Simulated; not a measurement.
**ESR parameters of TiClO**

Aim: the g tensor that the resonance of TiClO should show, with the hyperfine coupling at the magnetic ion.

Main program and level: unnamed code; DFT, PBE+U, plane-wave PAW, PAW set soft_2, collinear spin, scalar-relativistic.

The database entry behind the starting cell differs from later determinations by our own check (old inner coordinates), so it need not match the best structure at ambient conditions.

### Step 1. The structure

It takes space group Pmmn (No. 59, orthorhombic). The conventional cell has a = 3.380 Å, b = 3.790 Å, c = 8.030 Å, α = 90.00°, β = 90.00°, γ = 90.00°. Nearest to Ti lie 4 O at 1.95 to 2.26 Å and 2 Cl at 2.32 Å. Nearest to Cl lie 2 Ti at 2.32 Å. Nearest to O lie 4 Ti at 1.95 to 2.26 Å. Farther neighbours and most contacts between anions are not listed.

The structure is an entry of the Crystallography Open Database.

The 2 Ti moments of the cell that is run start parallel. In a paramagnet exchange averages the ions' tensors into one line, which the cell's tensor stands for; it tells nothing where the spins pair up instead.

### Step 2. The main run

One collinear run gives the spin density, also at the nuclei; a second pass then couples the two spin channels by spin-orbit coupling for several directions of the moment, which gives orbital moments and direction energies. U = 3 eV on Ti is meant to offset the tendency of semilocal functionals to spread the spin.

File input.yaml:

```yaml
crystal:
  lattice:
    - [3.38, 0.0, 0.0]
    - [0.0, 3.79, 0.0]
    - [0.0, 0.0, 8.03]
  atoms:
    - { symbol: Ti, position: [0.5, 0.0, 0.878], spin: 1.0 }
    - { symbol: Ti, position: [0.0, 0.5, 0.122], spin: 1.0 }
    - { symbol: Cl, position: [0.0, 0.0, 0.68] }
    - { symbol: Cl, position: [0.5, 0.5, 0.32] }
    - { symbol: O, position: [0.0, 0.0, 0.065] }
    - { symbol: O, position: [0.5, 0.5, 0.935] }
magnetization:
  spin_polarized: true
kpoints:
  mp_grid: { grid: [5, 5, 3] }
scf:
  lower_state_search: "off"
  occupations: { method: fermi_dirac, width: 0.01 }
hamiltonian:
  xc: pbe
  hubbard: [{ species: Ti, l: d, u_eff: 3 }]
output:
  efg:
    contact_densities: true
    quadrupole_moments_barn: { Ti: 0.302, Cl: -0.08112, O: -0.02558 }
  forces: true
  eigenstates:
    nscf_kmesh: { grid: [5, 5, 3] }
    top_band: c55
    magnetocrystalline_anisotropy:
      directions:
# [... lines on directions and stored grids left out ...]
```

Run with:

```console
$ dft run input.yaml --threads 2 --pin off --max-ram 5120MiB --backend cpu --events-out ev --progress --plain --runs-dir out
```

Numbers of over 12 decimals in the logs are rounded to 6 here.

What it wrote:

```text
[...]
Engine: dft, aarch64-unknown-linux-gnu
Pseudopotentials: kind: paw
Pseudopotential: Ti, paw, valence charge 12, recommended cutoff 420 eV (normal), Ti.paw
Pseudopotential: Cl, paw, valence charge 7, recommended cutoff 420 eV (normal), Cl.paw
Pseudopotential: O, paw, valence charge 6, recommended cutoff 420 eV (normal), O.paw
Functional definition: PBE
  parameter kappa = 0.804
  parameter beta = 0.066725
  exchange = pbe_x(kappa = kappa, mu = beta*pi^2/3)
  correlation = pbe_c(beta = beta)
Crystal: 6 atoms, lattice volume = 102.866 Å³
Basis set: ecut = 420 eV, 2029 PW (Γ), exchange–correlation on 48×54×108 points (8 copies of the dense FFT grid, shifted against one another)
Bands: 32, of which v1, the nominal top of the filled ones, is band 25 counted from 1 (24 counted from 0)
Symmetry: 8 space group operations
Space group: Pmmn (ITA 59), of the structure as read, at distance tolerance 4.7e-5 Å
Magnetic group: BNS 59.405 (UNI 503), of the structure as read, at distance tolerance 4.7e-5 Å
k-points: 18 of 75
Non-local potential: Ti, projectors of the file, l = 0: 3, l = 1: 2, l = 2: 3, l = 3: 1
Non-local potential: Cl, projectors of the file, l = 0: 2, l = 1: 2, l = 2: 2
Non-local potential: O, projectors of the file, l = 0: 2, l = 1: 2, l = 2: 1
PAW form: soft (Blöchl's): semilocal exchange-correlation on the pseudo side does not see the compensation charge
PAW one-centre angular grid: Ti, 590 points (default); XC on 64 Gauss nodes
PAW one-centre angular grid: Cl, 110 points (default); XC on 64 Gauss nodes
PAW one-centre angular grid: O, 110 points (default); XC on 64 Gauss nodes
Initial density: superposition of atomic densities (chi_scale 0.1, normalization cell, long waves kept (reshape's long-wave potential 0.46 eV rms))
Starting moments: Σ|m| = 2 μB on 2 of 6 sites
Initial wavefunctions: pseudopotential atomic-orbital guess
Functional: x = pbe(κ = 0.804, μ = 0.219515), c = pbe(β = 0.066725)
SCF iter   1: F=—  HF=-8301.355654 eV  |F-HF|=—  |Δ(HF+E_count)|=         —  Δρ=6.63e-2 (↑6.63e-2 ↓4.99e-2)  dr2=4.68e1  dr2_m=1.79e-1  M=2.000 μB ∫|m|=3.037 μB  β_m=1.00  ethr=3.10e-3  ⟨swp⟩=7.1  Hψ=5066  notcnv=0
preconditioner: auto → Kerker (q_TF=auto, 2.419 Å⁻¹)  [metal: Δε(μ)=0.013 eV  Ē_g=8.387 eV  σ=0.010 eV  W_gap=0.32  n_scr=22 (ndim 8)  ℏωp=21.3 eV  f_vac=0.078  D(μ)=6.28/eV (n_scr^D=58)]
spin=Collinear: Kerker preconditioning applied to the charge; magnetization (m = ρ↑ − ρ↓) channel mixes plain (no charge-response kernel on spin).
SCF iter   2: F=—  HF=-8298.301596 eV  |F-HF|=—  |Δ(HF+E_count)|=    3.05e0  Δρ=2.40e-2 (↑2.37e-2 ↓2.40e-2)  dr2=1.03e1  dr2_m=6.14e-2  M=2.000 μB ∫|m|=2.669 μB  β_m=0.30  ethr=3.10e-3  ⟨swp⟩=3.0  Hψ=2631  notcnv=0  defer=56
SCF iter   3: F=—  HF=-8297.645603 eV  |F-HF|=—  |Δ(HF+E_count)|=   6.56e-1  Δρ=2.14e-2 (↑2.14e-2 ↓1.44e-2)  dr2=4.34e0  dr2_m=1.02e-1  M=2.000 μB ∫|m|=2.520 μB  β_m=0.30  ethr=3.10e-3  ⟨swp⟩=2.8  Hψ=2067  notcnv=0  defer=54
SCF iter   4: F=—  HF=-8297.274531 eV  |F-HF|=—  |Δ(HF+E_count)|=   3.71e-1  Δρ=1.92e-2 (↑1.92e-2 ↓1.04e-2)  dr2=1.12e0  dr2_m=1.20e-1  M=2.000 μB ∫|m|=2.431 μB  β_m=0.30  ethr=3.10e-3  ⟨swp⟩=2.4  Hψ=1704  notcnv=0  defer=54
SCF iter   5: F=—  HF=-8297.315800 eV  |F-HF|=—  |Δ(HF+E_count)|=   4.13e-2  Δρ=1.26e-2 (↑1.26e-2 ↓1.13e-2)  dr2=3.31e-1  dr2_m=9.28e-2  M=2.000 μB ∫|m|=2.367 μB  β_m=0.30  ethr=2.23e-3  ⟨swp⟩=2.3  Hψ=1945  notcnv=0  defer=65
SCF iter   6: F=—  HF=-8297.531363 eV  |F-HF|=—  |Δ(HF+E_count)|=   2.16e-1  Δρ=1.06e-2 (↑7.85e-3 ↓1.06e-2)  dr2=1.08e-1  dr2_m=6.04e-2  M=2.000 μB ∫|m|=2.330 μB  β_m=0.30  ethr=6.62e-4  ⟨swp⟩=2.3  Hψ=1680  notcnv=0  defer=65
SCF iter   7: F=—  HF=-8297.726792 eV  |F-HF|=—  |Δ(HF+E_count)|=   1.95e-1  Δρ=7.72e-3 (↑5.45e-3 ↓7.72e-3)  dr2=6.51e-2  dr2_m=3.51e-2  M=2.000 μB ∫|m|=2.297 μB  β_m=0.30  ethr=2.15e-4  ⟨swp⟩=2.4  Hψ=1818  notcnv=0  defer=76
SCF iter   8: F=—  HF=-8297.825100 eV  |F-HF|=—  |Δ(HF+E_count)|=   9.83e-2  Δρ=5.16e-3 (↑4.89e-3 ↓5.16e-3)  dr2=1.14e-2  dr2_m=2.14e-2  M=2.000 μB ∫|m|=2.259 μB  β_m=0.30  ethr=1.30e-4  ⟨swp⟩=3.2  Hψ=1852  notcnv=0  defer=76
Mixer restart at iter 8: flushing history
spin-set hold released at iteration 8 (site moments contracting): the magnetisation degrees of freedom join the quasi-Newton model from the next iteration; the mixer history was flushed
SCF iter   9: F=—  HF=-8297.873824 eV  |F-HF|=—  |Δ(HF+E_count)|=   4.87e-2  Δρ=3.84e-3 (↑3.72e-3 ↓3.84e-3)  dr2=6.87e-3  dr2_m=1.23e-2  M=2.000 μB ∫|m|=2.239 μB  β_m=0.65  ethr=2.27e-5  ⟨swp⟩=2.5  Hψ=1724  notcnv=0  defer=82
SCF iter  10: F=—  HF=-8297.931566 eV  |F-HF|=—  |Δ(HF+E_count)|=   5.77e-2  Δρ=8.04e-4 (↑6.56e-4 ↓8.04e-4)  dr2=1.30e-3  dr2_m=3.15e-4  M=2.000 μB ∫|m|=2.176 μB  β_m=0.82  ethr=1.37e-5  ⟨swp⟩=3.8  Hψ=2421  notcnv=0  defer=82
SCF iter  11: F=—  HF=-8297.932166 eV  |F-HF|=—  |Δ(HF+E_count)|=   6.00e-4  Δρ=6.00e-4 (↑6.00e-4 ↓2.12e-4)  dr2=7.38e-4  dr2_m=5.80e-5  M=2.000 μB ∫|m|=2.164 μB  β_m=0.86  ethr=2.61e-6  ⟨swp⟩=2.2  Hψ=2046  notcnv=0  defer=82
SCF iter  12: F=—  HF=-8297.932210 eV  |F-HF|=—  |Δ(HF+E_count)|=   4.41e-5  Δρ=1.66e-4 (↑1.66e-4 ↓1.66e-4)  dr2=1.91e-4  dr2_m=2.90e-6  M=2.000 μB ∫|m|=2.158 μB  β_m=0.85  ethr=1.48e-6  ⟨swp⟩=2.1  Hψ=1780  notcnv=0  defer=82
SCF iter  13: F=—  HF=-8297.932200 eV  |F-HF|=—  |Δ(HF+E_count)|=   1.01e-5  Δρ=5.53e-5 (↑5.53e-5 ↓4.34e-5)  dr2=4.39e-5  dr2_m=7.39e-7  M=2.000 μB ∫|m|=2.157 μB  β_m=0.92  ethr=3.82e-7  ⟨swp⟩=2.0  Hψ=1706  notcnv=0  defer=82
SCF iter  14: F=—  HF=-8297.932202 eV  |F-HF|=—  |Δ(HF+E_count)|=   1.30e-6  Δρ=2.16e-5 (↑2.16e-5 ↓1.94e-5)  dr2=8.59e-6  dr2_m=1.32e-7  M=2.000 μB ∫|m|=2.158 μB  β_m=0.96  ethr=8.77e-8  ⟨swp⟩=2.0  Hψ=1520  notcnv=0  defer=82
SCF iter  15: F=—  HF=-8297.932202 eV  |F-HF|=—  |Δ(HF+E_count)|=   1.72e-8  Δρ=1.00e-5 (↑1.00e-5 ↓9.32e-6)  dr2=1.52e-6  dr2_m=1.46e-8  M=2.000 μB ∫|m|=2.158 μB  β_m=0.98  ethr=1.72e-8  ⟨swp⟩=2.0  Hψ=1509  notcnv=0  defer=82
SCF iter  16: F=—  HF=-8297.932202 eV  |F-HF|=—  |Δ(HF+E_count)|=   1.61e-9  Δρ=4.27e-6 (↑3.72e-6 ↓4.27e-6)  dr2=2.13e-7  dr2_m=3.67e-9  M=2.000 μB ∫|m|=2.158 μB  β_m=0.99  ethr=3.04e-9  ⟨swp⟩=2.0  Hψ=1520  notcnv=0  defer=82
SCF iter  17: F=-8297.932202 eV  HF=-8297.932202 eV  |F-HF|=3.83e-9  |Δ(HF+E_count)|=   9.14e-9  Δρ=2.10e-6 (↑2.10e-6 ↓1.75e-6)  dr2=3.20e-8  dr2_m=4.47e-10  M=2.000 μB ∫|m|=2.158 μB  ethr=2.00e-10  ⟨swp⟩=14.8  Hψ=8271  notcnv=0
SCF 1 converged in 17 iterations: F = -8297.932202 eV  dr2 = 3.20e-8
  greatest PAW one-centre occupation: 0.999 electrons in one spin orbital (limit 2), on the Ti atom at site 1 (counted from 0), in its partial waves of l = 0
NSCF: frozen V_eff on 18 k-points
Magnetocrystalline anisotropy: 0 of 18 k-points coupled
Magnetocrystalline anisotropy: 18 of 18 k-points coupled
SCF converged after 17 iterations
Magnetization: 2.0000 μB (26.0000 up, 24.0000 down)
Absolute magnetization: 2.1386 μB (∫|ρ↑−ρ↓|, with the PAW one-centre terms)
Spin contamination: 0.0061 ħ² per cell (⟨S²⟩ above its minimum at these occupations)
Per-site moments (μB) at R_I (Å): [(0.681276, 0.804166), (0.681276, 0.804166), (0.00409661, 0.957143), (0.00409661, 0.957143), (-0.016880, 0.804166), (-0.016880, 0.804166)]
Free energy (F): -8297.932202 eV
Harris-Foulkes:  -8297.932202 eV  (|F-HF|=3.83e-9)
Internal energy: -8297.932202 eV  (E = F + TS)
E sigma→0 (E₀):  -8297.932202 eV
Fermi energy:    7.568350 eV
[...]
--- Forces (eV/Å), atoms counted from 1 ---
  atom   1  Ti     0.00000000     0.00000000     1.27330365
  atom   2  Ti     0.00000000     0.00000000    -1.27330365
  atom   3  Cl     0.00000000     0.00000000    -1.51185192
  atom   4  Cl     0.00000000     0.00000000     1.51185192
  atom   5  O      0.00000000     0.00000000    -0.52023839
  atom   6  O      0.00000000     0.00000000     0.52023839
  max |Σ_I F_I| component: 1.11e-16 eV/Å
--- PAW observables at the nuclei: V_zz in 10²¹ V/m², potentials from the cell's mean, atoms counted from 1 ---
  atom   1  Ti V_zz =    +1.030372   η = 0.3676   by run symmetry: allowed   C_q = +7.5241 MHz
            electrostatic potential = -2524.259287 V   contact ρ = 56784.818638 e/Å³   contact ρ_s (e/Å³): all electrons -0.629391, valence +1.143419
  atom   2  Ti V_zz =    +1.030372   η = 0.3676   by run symmetry: allowed   C_q = +7.5241 MHz
            electrostatic potential = -2524.259287 V   contact ρ = 56784.818638 e/Å³   contact ρ_s (e/Å³): all electrons -0.629391, valence +1.143419
  atom   3  Cl V_zz =    -4.146533   η = 0.8142   by run symmetry: allowed   C_q = +8.1333 MHz
            electrostatic potential = -1775.936443 V   contact ρ = 24094.439522 e/Å³   contact ρ_s (e/Å³): all electrons -0.043998, valence -0.040442
  atom   4  Cl V_zz =    -4.146533   η = 0.8142   by run symmetry: allowed   C_q = +8.1333 MHz
            electrostatic potential = -1775.936443 V   contact ρ = 24094.439522 e/Å³   contact ρ_s (e/Å³): all electrons -0.043998, valence -0.040442
  atom   5  O  V_zz =    -1.091572   η = 0.0433   by run symmetry: allowed   C_q = +0.6752 MHz
            electrostatic potential = -621.324906 V   contact ρ = 2156.604964 e/Å³   contact ρ_s (e/Å³): all electrons -0.079365, valence -0.104172
  atom   6  O  V_zz =    -1.091572   η = 0.0433   by run symmetry: allowed   C_q = +0.6752 MHz
            electrostatic potential = -621.324906 V   contact ρ = 2156.604964 e/Å³   contact ρ_s (e/Å³): all electrons -0.079365, valence -0.104172
--- Band table (eV; the first three rows and the last of 36) ---
[...]
Occupation matrices written to <dir>
```

Elapsed: 1.8 min, on 2 threads of Arm Neoverse N1, shared host; peak memory 0.55 GiB; 3.6 min of CPU time.

The cell carries 2.00 μB, S = 1/2 on each ion. Ti (atom 2) has 4 O + 2 Cl at 1.95 to 2.32 Å round it and 0.68 μB in its sphere.

Energies and orbital moments by direction:

```
direction  energy (meV)  orbital moment (μB)  on atom 2 (μB)
  [1 0 0]        0.0000              -0.0474         -0.0228
  [0 1 0]       -0.0473              -0.0405         -0.0215
  [0 0 1]        0.0624              -0.0495         -0.0237
  [1 1 0]       -0.0237              -0.0440         -0.0222
  [1 0 1]        0.0311              -0.0485         -0.0233
  [0 1 1]        0.0072              -0.0450         -0.0226
  [1 1 1]        0.0048              -0.0458         -0.0227
```

With g(n) = 2.0023 + L(n)/S, L and S summed over the cell's ions (S = 1), fitted to a symmetric tensor and averaged over the point group, the principal values are:

```
     g  axis x  axis y  axis z
1.9528    0.00    0.00    1.00
1.9549    1.00    0.00    0.00
1.9618    0.00    1.00    0.00
```

For S = 1/2 there is no zero-field splitting, so the direction energies aren't used.

The pass rescales the exchange-correlation response across the spin axis so that a rigid rotation costs nothing. Here the factor is 1.25, far enough from one to make the direction energies doubtful; g depends on them less.

Contact couplings, A_iso = (4μ₀/3h) μB g_N μN ρ_s(0)/2S, with the ion's S:

```csv
atom,nucleus,atoms with this value,A_iso (MHz)
1,⁴⁷Ti,2,23.5
5,¹⁷O,2,7.1
3,³⁵Cl,2,-2.9
```

The ion's own value rests on core polarisation and comes out too small in this program at this level.

### Step 3. The ladder

No level is known beforehand to be right for these quantities, so the functional and numerical settings are varied. All functionals run on PAW datasets made for PBE. Left out: LDA, where the moment isn't a whole number. Also left out: PBE, where the gap closes (under 0.06 eV), so that a single-ion reading fails.

Times are on 2 threads of Arm Neoverse N1, shared host.

| run | mesh | time | moment (μB) | g₁ | g₂ | g₃ | A_iso ⁴⁷Ti (MHz) | A_iso ¹⁷O (MHz) |
| --- | --- | --- | --- | --- | --- | --- | --- | --- |
| PBE+U Ti 3 eV | 5×5×3 | 1.8 min | 1.00 | 1.9528 | 1.9549 | 1.9618 | 23.5 | 7.1 |
| PBE+U Ti 3 eV, cutoff 350 eV | 5×5×3 | 1.7 min | 1.00 | 1.9529 | 1.9551 | 1.9621 | 23.3 | 7.1 |
| PBEsol+U Ti 3 eV | 5×5×3 | 1.8 min | 1.00 | 1.9375 | 1.9444 | 1.9587 | 21.9 | 9.5 |

### Step 4. A poor choice and what it does

One setting is now spoilt on purpose, to see whether the program objects and how far the results move.

Edit input.yaml of step 2 so:

```diff
@@ -6,4 +6,4 @@
   atoms:
-    - { symbol: Ti, position: [0.5, 0.0, 0.878], spin: 1.0 }
-    - { symbol: Ti, position: [0.0, 0.5, 0.122], spin: 1.0 }
+    - { symbol: Ti, position: [0.5, 0.0, 0.878] }
+    - { symbol: Ti, position: [0.0, 0.5, 0.122] }
     - { symbol: Cl, position: [0.0, 0.0, 0.68] }
@@ -12,4 +12,2 @@
     - { symbol: O, position: [0.5, 0.5, 0.935] }
-magnetization:
-  spin_polarized: true
 kpoints:
```

What it wrote:

```text
Error: output.eigenstates.magnetocrystalline_anisotropy without magnetization.spin_polarized: true — the anisotropy couples the two spin channels of a collinear magnet, and this run has not two; drop magnetocrystalline_anisotropy, or run it on two channels (magnetization.spin_polarized: true, without noncollinear)
```

It took 0.03 s on 2 threads; peak memory 0.032 GiB.

The program refused the input. The fault: without spin polarisation there is no moment, so no g shift or coupling. The fix: switch spin polarisation on, with start moments on the magnetic atoms.

### Step 5. What came out

```yaml
spin: S = 1/2 on Ti (as for Ti³⁺ d¹), 4 O + 2 Cl at 1.95 to 2.32 Å
g: 1.9528, 1.9549, 1.9618
a_iso_on_ti_atom_1: 23.5 MHz (⁴⁷Ti)
a_iso_on_o_atom_5: 7.1 MHz (¹⁷O)
a_iso_on_cl_atom_3: -2.9 MHz (³⁵Cl), unsettled: -4.4 to -2.9 over the runs
```

As a paramagnet of local spins, TiClO has S = 1/2 on each ion and g = 1.9528, 1.9549, 1.9618 (PBE+U Ti 3 eV); the run puts the contact coupling on Ti at 24 MHz. The shift is negative: in a shell less than half full the orbital moment opposes the spin. The run with cutoff 350 eV moves g by 0.0002. Over the levels the principal g values move by up to 0.0152. Forces of up to 1.5 eV/Å remain on the given positions, so the site's shape, and with it g and the couplings, may be off. Orbital moments are counted in the atomic spheres alone. The contact coupling of a d ion comes from core polarisation, which the runs underestimate, at times by more than half, by the functional and perhaps by the program's treatment of the core; the orbital part of the hyperfine coupling isn't included. The parallel pattern is a device, not a claim about the crystal's order. In it the couplings also hold the fields sent by neighbouring ions, which cancel in part in other patterns, so they aren't those of a dilute ion.

[Logs are printed without paths, hosts, clocks, repeated set-up lines and the standing remarks that a program may print on its own settings, such as how far it seeks lower states.]

[Hosts, paths, dates, database ids (printed as entryN), source tags and the programs' standing remarks are cut or masked in the printed files.]

[A later check with an all-electron program, on Mn²⁺ in one crystal, gave about the same coupling, so for Mn the shortfall against experiment is probably not the program's treatment of the core; other ions were not checked so.]
